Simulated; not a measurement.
# Magnetic state of GdMgNi4 from several starts, part 2 of 2

Wanted: the moments of GdMgNi4 and the energy of each order that was tried.

Plane-wave spin-polarised DFT; first run at PBEsol with U = 6 eV on Gd f; each input names its own settings.

So far, largest site moment (μB): step 2 (run 1 (ferro +++++)) 7.05.

## Step 3: Order 2, typed as antiferro q=(0,1/2,1/2) +−+−−+−+−+

Level of this step: PBEsol with U = 6 eV on Gd f; plane-wave spin-polarised DFT, collinear, default PAW files, self-consistent single point.

Wavevectors q are in fractions of the reciprocal vectors of the first cell as typed.

Opposed moments come next; the k mesh has the same density, so that energies compare.

This order needs a doubled cell of 12 atoms.

Input file input.yaml:

```yaml
crystal:
  lattice:
    - [0.0, 3.4814687601, 3.4814687601]
    - [6.9629375202, 0.0, 6.9629375202]
    - [6.9629375202, 3.4814687601, 3.4814687601]
  atoms:
    - { symbol: Gd, position: [0.0, 0.0, 0.0], spin: 7.0 }
    - { symbol: Gd, position: [0.0, 0.5, 0.0], spin: -7.0 }
    - { symbol: Mg, position: [0.75, 0.0, 0.75] }
    - { symbol: Mg, position: [0.75, 0.5, 0.75] }
    - { symbol: Ni, position: [0.37639294, 0.0, 0.37639294], spin: 1.0 }
    - { symbol: Ni, position: [0.37639294, 0.5, 0.37639294], spin: -1.0 }
    - { symbol: Ni, position: [0.87082117, 0.0, 0.37639294], spin: -1.0 }
    - { symbol: Ni, position: [0.87082117, 0.5, 0.37639294], spin: 1.0 }
    - { symbol: Ni, position: [0.37639294, 0.752785885, 0.87082117], spin: -1.0 }
    - { symbol: Ni, position: [0.37639294, 0.252785885, 0.87082117], spin: 1.0 }
    - { symbol: Ni, position: [0.37639294, 0.247214115, 0.37639294], spin: -1.0 }
    - { symbol: Ni, position: [0.37639294, 0.747214115, 0.37639294], spin: 1.0 }
magnetization:
  spin_polarized: true
kpoints:
  mp_grid: { grid: [8, 4, 8] }
hamiltonian:
  xc: pbesol
  hubbard: { sites: [{ species: Gd, l: f, u_eff: 6.0 }] }
scf:
  occupations: { method: fermi_dirac, width: 0.15 }
  lower_state_search: "off"
checkpoint:
  write: ground.run
  compress: false
  write_wavefunctions: false
  write_every: 100000
```

On the command line:

```
$ dft run input.yaml --threads 4 --pin off --max-ram 8192MiB --backend cpu --events-out ev --progress --plain --runs-dir out
```

Numbers of over 12 decimals in the logs are rounded to 6 here.

The program printed:

```text
basis.fft_grid_basis auto: the FFT boxes are laid along the combinations [[1, 0, 0], [0, 1, -1], [-1, 0, 1]] of the cell's own vectors, 4.924, 4.924 and 6.963 Å long. The dense box has 36×36×48 points. Along the cell's own vectors, as sized, it would have 36×72×60, 2.50 times as many. basis.fft_grid_basis: typed keeps the cell's own vectors: state it where this run's energies or levels are differenced outside the engine with another run's, or held beside a run that keeps those vectors.
[...]
Crystal: 12 atoms, lattice volume = 168.790 Å³
Basis set: ecut = 420 eV, 3299 PW (Γ), FFT grids on a1, a2−a3, −a1+a3
Bands: 134, of which v1, the nominal top of the filled ones, is band 100 counted from 1 (99 counted from 0)
Symmetry: 2 space group operations
[...]
k-points: 86 of 256 (time reversal used)
[...]
Starting moments: Σ|m| = 22 μB on 10 of 12 sites
Starting magnetic order: antiferromagnet; a translation exchanges its spin sublattices: spin-degenerate at every k-point
[...]
SCF iter   1: F=—  HF=-68718.783445 eV  |F-HF|=—  |Δ(HF+E_count)|=         —  Δρ=1.79e-1 (↑1.79e-1 ↓1.79e-1)  dr2=7.45e0  dr2_m=4.66e1  M=0.000 μB ∫|m|=18.685 μB  β_m=0.30  ethr=3.10e-3  ⟨swp⟩=5.5  Hψ=37566  notcnv=0  defer=231
[...]
SCF iter  22: F=-68724.276287 eV  HF=-68724.276288 eV  |F-HF|=6.92e-8  |Δ(HF+E_count)|=   1.01e-8  Δρ=4.25e-6 (↑4.25e-6 ↓4.25e-6)  dr2=6.85e-8  dr2_m=4.89e-9  M=0.000 μB ∫|m|=14.618 μB  ethr=5.00e-11  ⟨swp⟩=9.8  Hψ=42755  notcnv=0
SCF 1, on 134 bands, converged in 22 iterations: F = -68724.276287 eV; the run's SCF on all bands comes behind
[...]
SCF converged after 22 iterations
Magnetization: 0.0000 μB (100.0000 up, 100.0000 down)
Absolute magnetization: 14.6337 μB (∫|ρ↑−ρ↓|, with the PAW one-centre terms)
[...]
Per-site moments (μB) at R_I (Å): [(7.044551, 1.191982), (-7.044551, 1.191982), (-1.9617883763493951e-7, 1.189569), (1.9617883744955772e-7, 1.189569), (0.013703, 1.004164), (-0.013703, 1.004164), (0.013745, 1.004164), (-0.013745, 1.004164), (0.013732, 1.004164), (-0.013732, 1.004164), (0.013732, 1.004164), (-0.013732, 1.004164)]
Free energy (F): -68724.276287 eV
[...]
Internal energy: -68723.565379 eV  (E = F + TS)
E sigma→0 (E₀):  -68723.920833 eV
Entropy (-TS):   -0.710908 eV (-59.242 meV/atom)
Fermi energy:    15.638913 eV
[...]
--- Band table (eV; the first three rows and the last of 172) ---
  k-point 0 ↑: bands = [... 96 lower, 15.5686, 15.5686, 15.5925, 15.7621, 15.7621, 15.7621, 16.2370, 16.2375, ... 30 higher]
  k-point 1 ↑: bands = [... 96 lower, 15.1716, 15.2267, 15.3777, 15.7621, 15.8590, 15.8621, 16.2580, 16.3297, ... 30 higher]
  k-point 2 ↑: bands = [... 96 lower, 15.0118, 15.2452, 15.4220, 15.7621, 16.0511, 16.0572, 16.2296, 16.3117, ... 30 higher]
  k-point 85 ↓: bands = [... 96 lower, 15.0424, 15.3090, 15.3382, 15.3431, 15.3536, 16.4878, 16.4897, 16.7894, ... 30 higher]
Bands: 136, of which v1, the nominal top of the filled ones, is band 100 counted from 1 (99 counted from 0)
[...]
SCF iter   2: F=-68724.276287 eV  HF=-68724.276288 eV  |F-HF|=2.36e-8  |Δ(HF+E_count)|=   3.44e-8  Δρ=2.73e-6 (↑2.73e-6 ↓2.73e-6)  dr2=2.64e-8  dr2_m=3.62e-9  M=0.000 μB ∫|m|=14.618 μB  ethr=2.64e-11  ⟨swp⟩=7.2  Hψ=43764  notcnv=0
SCF 2 converged in 2 iterations: F = -68724.276287 eV  dr2 = 2.64e-8
[...]
SCF converged after 24 iterations (22 of them on 134 bands)
Magnetization: 0.0000 μB (100.0000 up, 100.0000 down)
Absolute magnetization: 14.6337 μB (∫|ρ↑−ρ↓|, with the PAW one-centre terms)
[...]
Per-site moments (μB) at R_I (Å): [(7.044548, 1.191982), (-7.044548, 1.191982), (-2.0434613266845662e-7, 1.189569), (2.0434613290731144e-7, 1.189569), (0.013706, 1.004164), (-0.013706, 1.004164), (0.013742, 1.004164), (-0.013742, 1.004164), (0.013732, 1.004164), (-0.013732, 1.004164), (0.013732, 1.004164), (-0.013732, 1.004164)]
Free energy (F): -68724.276287 eV
[...]
Internal energy: -68723.565391 eV  (E = F + TS)
E sigma→0 (E₀):  -68723.920839 eV
Entropy (-TS):   -0.710896 eV (-59.241 meV/atom)
Fermi energy:    15.638865 eV
[...]
--- Band table (eV; the first three rows and the last of 172) ---
  k-point 0 ↑: bands = [... 96 lower, 15.5686, 15.5686, 15.5925, 15.7620, 15.7620, 15.7620, 16.2370, 16.2375, ... 32 higher]
  k-point 1 ↑: bands = [... 96 lower, 15.1716, 15.2267, 15.3777, 15.7620, 15.8589, 15.8621, 16.2579, 16.3297, ... 32 higher]
  k-point 2 ↑: bands = [... 96 lower, 15.0117, 15.2452, 15.4220, 15.7620, 16.0511, 16.0571, 16.2295, 16.3117, ... 32 higher]
  k-point 85 ↓: bands = [... 96 lower, 15.0423, 15.3090, 15.3382, 15.3430, 15.3535, 16.4878, 16.4897, 16.7894, ... 32 higher]
Occupation matrices written to <dir>
```

Elapsed: 2.8 min, on 4 threads of Arm Neoverse V2, shared host; peak memory 2.8 GiB.

Site moment by atom:

| atom | site moment (μB) |
| --- | --- |
| Gd1 | 7.04 |
| Gd2 | -7.04 |
| Mg3 | 0.00 |
| Mg4 | 0.00 |
| Ni5 | 0.01 |
| Ni6 | -0.01 |
| Ni7 | 0.01 |
| Ni8 | -0.01 |
| Ni9 | 0.01 |
| Ni10 | -0.01 |
| Ni11 | 0.01 |
| Ni12 | -0.01 |

The run ends antiferromagnetic, with moments up to 7.04 μB; some typed moments fell under 0.15 μB, 0.435 meV an atom above the first run in free energy.

## Step 4: Run 3 (antiferro q=(1/2,1/2,1/2) +−+−−+−+−+)

A self-consistent run from these starting moments shows which magnetic state they lead to.

The cell is doubled to 12 atoms to hold this order.

This run holds the same structure in another cell (a 4.924 → 9.847 Å, b 9.847 → 8.528 Å, α 30.0 → 33.6°, β 54.7 → 30.0°, γ 60.0 → 30.0°).

input.yaml, the sections that differ from step 3:

```yaml
crystal:
  lattice:
    - [0.0, 6.9629375202, 6.9629375202]
    - [3.4814687601, 3.4814687601, 6.9629375202]
    - [3.4814687601, 6.9629375202, 3.4814687601]
  atoms:
    - { symbol: Gd, position: [0.0, 0.0, 0.0], spin: 7.0 }
    - { symbol: Gd, position: [0.5, 0.0, 0.0], spin: -7.0 }
    - { symbol: Mg, position: [0.625, 0.75, 0.75] }
    - { symbol: Mg, position: [0.125, 0.75, 0.75] }
    - { symbol: Ni, position: [0.81180353, 0.37639294, 0.37639294], spin: 1.0 }
    - { symbol: Ni, position: [0.31180353, 0.37639294, 0.37639294], spin: -1.0 }
    - { symbol: Ni, position: [0.059017645, 0.37639294, 0.37639294], spin: -1.0 }
    - { symbol: Ni, position: [0.559017645, 0.37639294, 0.37639294], spin: 1.0 }
    - { symbol: Ni, position: [0.564589415, 0.37639294, 0.87082117], spin: -1.0 }
    - { symbol: Ni, position: [0.064589415, 0.37639294, 0.87082117], spin: 1.0 }
    - { symbol: Ni, position: [0.564589415, 0.87082117, 0.37639294], spin: -1.0 }
    - { symbol: Ni, position: [0.064589415, 0.87082117, 0.37639294], spin: 1.0 }
kpoints:
  mp_grid: { grid: [4, 8, 8] }
# magnetization, hamiltonian, scf, checkpoint: as in step 3
```

The program printed:

```text
[...]
Crystal: 12 atoms, lattice volume = 168.790 Å³
Basis set: ecut = 420 eV, 3315 PW (Γ), FFT grids on a1−a3, a2−a3, a3
Bands: 134, of which v1, the nominal top of the filled ones, is band 100 counted from 1 (99 counted from 0)
Symmetry: 6 space group operations
[...]
k-points: 35 of 256 (time reversal used)
[...]
k-point 1 ↑: bands = [... 96 lower, 15.2305, 15.5809, 15.7616, 15.7945, 15.8548, 15.8585, 16.2776, 16.6148, ... 32 higher]
  k-point 2 ↑: bands = [... 96 lower, 15.0116, 15.2448, 15.4212, 15.7615, 16.0337, 16.0518, 16.2485, 16.3236, ... 32 higher]
  k-point 34 ↓: bands = [... 96 lower, 15.0185, 15.7501, 15.7732, 16.0150, 16.0150, 16.0855, 16.0855, 16.2058, ... 32 higher]
Occupation matrices written to <dir>
[key lines of the parts left out:]
SCF converged after 24 iterations (22 of them on 134 bands)
Magnetization: 0.0000 μB (100.0000 up, 100.0000 down)
Free energy (F): -68724.280171 eV
Fermi energy:    15.638356 eV
```

It took 60 s on 4 threads; peak memory 1.6 GiB.

Site moment by atom:

| atom | site moment (μB) |
| --- | --- |
| Gd1 | 7.05 |
| Gd2 | -7.05 |
| Mg3 | 0.00 |
| Mg4 | 0.00 |
| Ni5 | 0.04 |
| Ni6 | -0.04 |
| Ni7 | -0.02 |
| Ni8 | 0.02 |
| Ni9 | -0.02 |
| Ni10 | 0.02 |
| Ni11 | -0.02 |
| Ni12 | 0.02 |

The run ends antiferromagnetic, with moments up to 7.05 μB; some typed moments fell under 0.15 μB, 0.111 meV an atom above the first run in free energy.

## Step 5: Start 4: antiferro q=(0,0,1/2) +−+−−++−−+

The cell is doubled to 12 atoms to hold this order.

This run holds the same structure in another cell (a 9.847 → 4.924 Å, b 8.528 → 4.924 Å, c 8.528 → 9.847 Å, α 33.6 → 60.0°, β 30.0 → 60.0°, γ 30.0 → 60.0°).

input.yaml, the sections that differ from step 4:

```yaml
crystal:
  lattice:
    - [0.0, 3.4814687601, 3.4814687601]
    - [3.4814687601, 0.0, 3.4814687601]
    - [6.9629375202, 6.9629375202, 0.0]
  atoms:
    - { symbol: Gd, position: [0.0, 0.0, 0.0], spin: 7.0 }
    - { symbol: Gd, position: [0.0, 0.0, 0.5], spin: -7.0 }
    - { symbol: Mg, position: [0.75, 0.75, 0.375] }
    - { symbol: Mg, position: [0.75, 0.75, 0.875] }
    - { symbol: Ni, position: [0.37639294, 0.37639294, 0.18819647], spin: 1.0 }
    - { symbol: Ni, position: [0.37639294, 0.37639294, 0.68819647], spin: -1.0 }
    - { symbol: Ni, position: [0.87082117, 0.37639294, 0.18819647], spin: -1.0 }
    - { symbol: Ni, position: [0.87082117, 0.37639294, 0.68819647], spin: 1.0 }
    - { symbol: Ni, position: [0.37639294, 0.37639294, 0.435410585], spin: 1.0 }
    - { symbol: Ni, position: [0.37639294, 0.37639294, 0.935410585], spin: -1.0 }
    - { symbol: Ni, position: [0.37639294, 0.87082117, 0.18819647], spin: -1.0 }
    - { symbol: Ni, position: [0.37639294, 0.87082117, 0.68819647], spin: 1.0 }
kpoints:
  mp_grid: { grid: [8, 8, 4] }
# magnetization, hamiltonian, scf, checkpoint: as in step 4
```

The program printed:

```text
[...]
Crystal: 12 atoms, lattice volume = 168.790 Å³
Basis set: ecut = 420 eV, 3315 PW (Γ)
Bands: 134, of which v1, the nominal top of the filled ones, is band 100 counted from 1 (99 counted from 0)
Symmetry: 2 space group operations
[...]
k-points: 78 of 256 (time reversal used)
[...]
Starting moments: Σ|m| = 22 μB on 10 of 12 sites
[...]
k-point 1 ↑: bands = [... 96 lower, 15.2280, 15.7500, 15.7732, 15.8567, 15.8567, 16.2399, 16.3553, 16.3553, ... 32 higher]
  k-point 2 ↑: bands = [... 96 lower, 15.0185, 15.7500, 15.7732, 16.0150, 16.0150, 16.0855, 16.0856, 16.2058, ... 32 higher]
  k-point 77 ↓: bands = [... 96 lower, 14.9023, 15.2362, 15.2527, 15.4099, 15.4329, 16.1977, 16.3049, 16.8255, ... 32 higher]
Occupation matrices written to <dir>
[key lines of the parts left out:]
SCF converged after 28 iterations (26 of them on 134 bands)
Magnetization: 0.0000 μB (100.0000 up, 100.0000 down)
Free energy (F): -68724.280179 eV
Fermi energy:    15.638361 eV
```

Wall time 2.6 min (4 threads); peak memory 2.7 GiB; 10 min of CPU time.

The run ends antiferromagnetic, with moments up to 7.05 μB; some typed moments fell under 0.15 μB, 0.110 meV an atom above the first run in free energy.

## Step 6: Order 5, typed as antiferro q=(0,1/2,1/2) +−+−+−−+−+

This order needs a doubled cell of 12 atoms.

input.yaml, the sections that differ from step 5:

```yaml
crystal:
  lattice:
    - [0.0, 3.4814687601, 3.4814687601]
    - [6.9629375202, 0.0, 6.9629375202]
    - [6.9629375202, 3.4814687601, 3.4814687601]
  atoms:
    - { symbol: Gd, position: [0.0, 0.0, 0.0], spin: 7.0 }
    - { symbol: Gd, position: [0.0, 0.5, 0.0], spin: -7.0 }
    - { symbol: Mg, position: [0.75, 0.0, 0.75] }
    - { symbol: Mg, position: [0.75, 0.5, 0.75] }
    - { symbol: Ni, position: [0.37639294, 0.0, 0.37639294], spin: 1.0 }
    - { symbol: Ni, position: [0.37639294, 0.5, 0.37639294], spin: -1.0 }
    - { symbol: Ni, position: [0.87082117, 0.0, 0.37639294], spin: 1.0 }
    - { symbol: Ni, position: [0.87082117, 0.5, 0.37639294], spin: -1.0 }
    - { symbol: Ni, position: [0.37639294, 0.752785885, 0.87082117], spin: -1.0 }
    - { symbol: Ni, position: [0.37639294, 0.252785885, 0.87082117], spin: 1.0 }
    - { symbol: Ni, position: [0.37639294, 0.247214115, 0.37639294], spin: -1.0 }
    - { symbol: Ni, position: [0.37639294, 0.747214115, 0.37639294], spin: 1.0 }
kpoints:
  mp_grid: { grid: [8, 4, 8] }
# magnetization, hamiltonian, scf, checkpoint: as in step 5
```

The program printed:

```text
[...]
Crystal: 12 atoms, lattice volume = 168.790 Å³
Basis set: ecut = 420 eV, 3299 PW (Γ), FFT grids on a1, a2−a3, −a1+a3
Bands: 134, of which v1, the nominal top of the filled ones, is band 100 counted from 1 (99 counted from 0)
Symmetry: 4 space group operations
[...]
k-points: 63 of 256 (time reversal used)
[...]
k-point 1 ↑: bands = [... 96 lower, 15.1716, 15.2267, 15.3777, 15.7620, 15.8589, 15.8621, 16.2579, 16.3297, ... 32 higher]
  k-point 2 ↑: bands = [... 96 lower, 15.0117, 15.2452, 15.4219, 15.7620, 16.0511, 16.0571, 16.2295, 16.3117, ... 32 higher]
  k-point 62 ↓: bands = [... 96 lower, 15.0423, 15.3090, 15.3382, 15.3430, 15.3535, 16.4878, 16.4897, 16.7894, ... 32 higher]
Occupation matrices written to <dir>
[key lines of the parts left out:]
SCF converged after 21 iterations (19 of them on 134 bands)
Magnetization: 0.0000 μB (100.0000 up, 100.0000 down)
Free energy (F): -68724.276287 eV
Fermi energy:    15.638859 eV
```

Run time: 1.9 min. Hardware: 4 threads; peak memory 2.3 GiB; 7.4 min of CPU time.

The run ends antiferromagnetic, with moments up to 7.04 μB; some typed moments fell under 0.15 μB, 0.435 meV an atom above the first run in free energy.

## Step 7: Start 6: antiferro q=(0,0,1/2) +−+−+−+−+−

This order needs a doubled cell of 12 atoms.

input.yaml, the sections that differ from step 6:

```yaml
crystal:
  lattice:
    - [0.0, 3.4814687601, 3.4814687601]
    - [3.4814687601, 0.0, 3.4814687601]
    - [6.9629375202, 6.9629375202, 0.0]
  atoms:
    - { symbol: Gd, position: [0.0, 0.0, 0.0], spin: 7.0 }
    - { symbol: Gd, position: [0.0, 0.0, 0.5], spin: -7.0 }
    - { symbol: Mg, position: [0.75, 0.75, 0.375] }
    - { symbol: Mg, position: [0.75, 0.75, 0.875] }
    - { symbol: Ni, position: [0.37639294, 0.37639294, 0.18819647], spin: 1.0 }
    - { symbol: Ni, position: [0.37639294, 0.37639294, 0.68819647], spin: -1.0 }
    - { symbol: Ni, position: [0.87082117, 0.37639294, 0.18819647], spin: 1.0 }
    - { symbol: Ni, position: [0.87082117, 0.37639294, 0.68819647], spin: -1.0 }
    - { symbol: Ni, position: [0.37639294, 0.37639294, 0.435410585], spin: 1.0 }
    - { symbol: Ni, position: [0.37639294, 0.37639294, 0.935410585], spin: -1.0 }
    - { symbol: Ni, position: [0.37639294, 0.87082117, 0.18819647], spin: 1.0 }
    - { symbol: Ni, position: [0.37639294, 0.87082117, 0.68819647], spin: -1.0 }
kpoints:
  mp_grid: { grid: [8, 8, 4] }
# magnetization, hamiltonian, scf, checkpoint: as in step 6
```

The program printed:

```text
[...]
Crystal: 12 atoms, lattice volume = 168.790 Å³
Basis set: ecut = 420 eV, 3315 PW (Γ)
Bands: 134, of which v1, the nominal top of the filled ones, is band 100 counted from 1 (99 counted from 0)
Symmetry: 6 space group operations
[...]
k-points: 35 of 256 (time reversal used)
[...]
Starting moments: Σ|m| = 22 μB on 10 of 12 sites
[...]
k-point 1 ↑: bands = [... 96 lower, 15.2280, 15.7501, 15.7733, 15.8567, 15.8567, 16.2399, 16.3553, 16.3553, ... 32 higher]
  k-point 2 ↑: bands = [... 96 lower, 15.0185, 15.7501, 15.7733, 16.0150, 16.0150, 16.0856, 16.0856, 16.2058, ... 32 higher]
  k-point 34 ↓: bands = [... 96 lower, 14.9752, 15.2246, 15.2278, 15.3818, 15.3993, 15.9893, 16.0026, 17.0498, ... 32 higher]
Occupation matrices written to <dir>
[key lines of the parts left out:]
SCF converged after 22 iterations (20 of them on 134 bands)
Magnetization: 0.0000 μB (100.0000 up, 100.0000 down)
Free energy (F): -68724.280179 eV
Fermi energy:    15.638376 eV
```

Wall time 58 s (4 threads); peak memory 1.6 GiB; 3.8 min of CPU time.

The run ends antiferromagnetic, with moments up to 7.05 μB; some typed moments fell under 0.15 μB, 0.110 meV an atom above the first run in free energy.

## Step 8: The states side by side

Lowest of the starts tried; no proof of the ground state; magnetic atoms are those with over 0.25 μB in the lowest state with moments; «order kept» is no where a typed moment turned over or fell under 0.15 μB. Ranking, by row:

| typed order | final state | order kept | energy over the lowest (meV an atom) | energy (meV a magnetic atom) | largest moment (μB) | net moment (μB a cell) | atoms |
| --- | --- | --- | --- | --- | --- | --- | --- |
| ferro +++++ | ferromagnetic | no | 0 | 0 | 7.055 | 6.915 | 6 |
| antiferro q=(0,0,1/2) +-+--++--+ | antiferromagnetic | no | 0.11 | 0.662 | 7.049 | 0 | 12 |
| antiferro q=(0,0,1/2) +-+-+-+-+- | antiferromagnetic | no | 0.11 | 0.662 | 7.049 | 0 | 12 |
| antiferro q=(1/2,1/2,1/2) +-+--+-+-+ | antiferromagnetic | no | 0.111 | 0.666 | 7.049 | 0 | 12 |
| antiferro q=(0,1/2,1/2) +-+-+--+-+ | antiferromagnetic | no | 0.435 | 2.608 | 7.045 | 0 | 12 |
| antiferro q=(0,1/2,1/2) +-+--+-+-+ | antiferromagnetic | no | 0.435 | 2.608 | 7.045 | 0 | 12 |

## Step 9: What came out

| Item | Value |
| --- | --- |
| lowest state found | ferromagnetic (typed ferro +++++) |
| largest site moment in that state | 7.05 μB |
| net moment a cell in that state | 6.92 μB |
| next state | antiferromagnetic, 0.662 meV a magnetic atom higher |

**Reading.** Of the runs that finished, the ferromagnetic state from the start «ferro +++++» lies lowest, with moments up to 7.05 μB, 0.66 meV a magnetic atom below the next, an antiferromagnetic state. The two lowest states lie so close that the mesh, the functional or spin–orbit coupling could swap them. These are free energies at a smearing of 0.15 eV; extrapolated to zero width the step to the next state is 1.17 meV a magnetic atom.

Caveats: Only free energies at a smearing of 0.15 eV are compared; with states at the Fermi level the differences shift at zero width. Only 3 distinct collinear end states were compared; further patterns, canted and longer-period orders are not in the ranking. The cell is a computed entry of a database, at its computed volume; whether it is the phase that this substance takes at low temperature was not checked, so the results belong to this structure alone. The program's own search for lower states was off in the run that this rests on. The 4f shell is half filled, so it carries no orbital moment to first order.

[Logs and program files are shortened in this print: banners, set-up blocks, solver, clock and traceback lines can be left out without a mark of their own.]

[Logs are printed without paths, hosts, clocks, repeated set-up lines and the standing remarks that a program may print on its own settings, such as how far it seeks lower states.]

[Hosts, paths, dates, database ids (printed as entryN), source tags and the programs' standing remarks are cut or masked in the printed files.]

[Where a cell is said to come from a database of computed structures, the database is the Materials Project.]
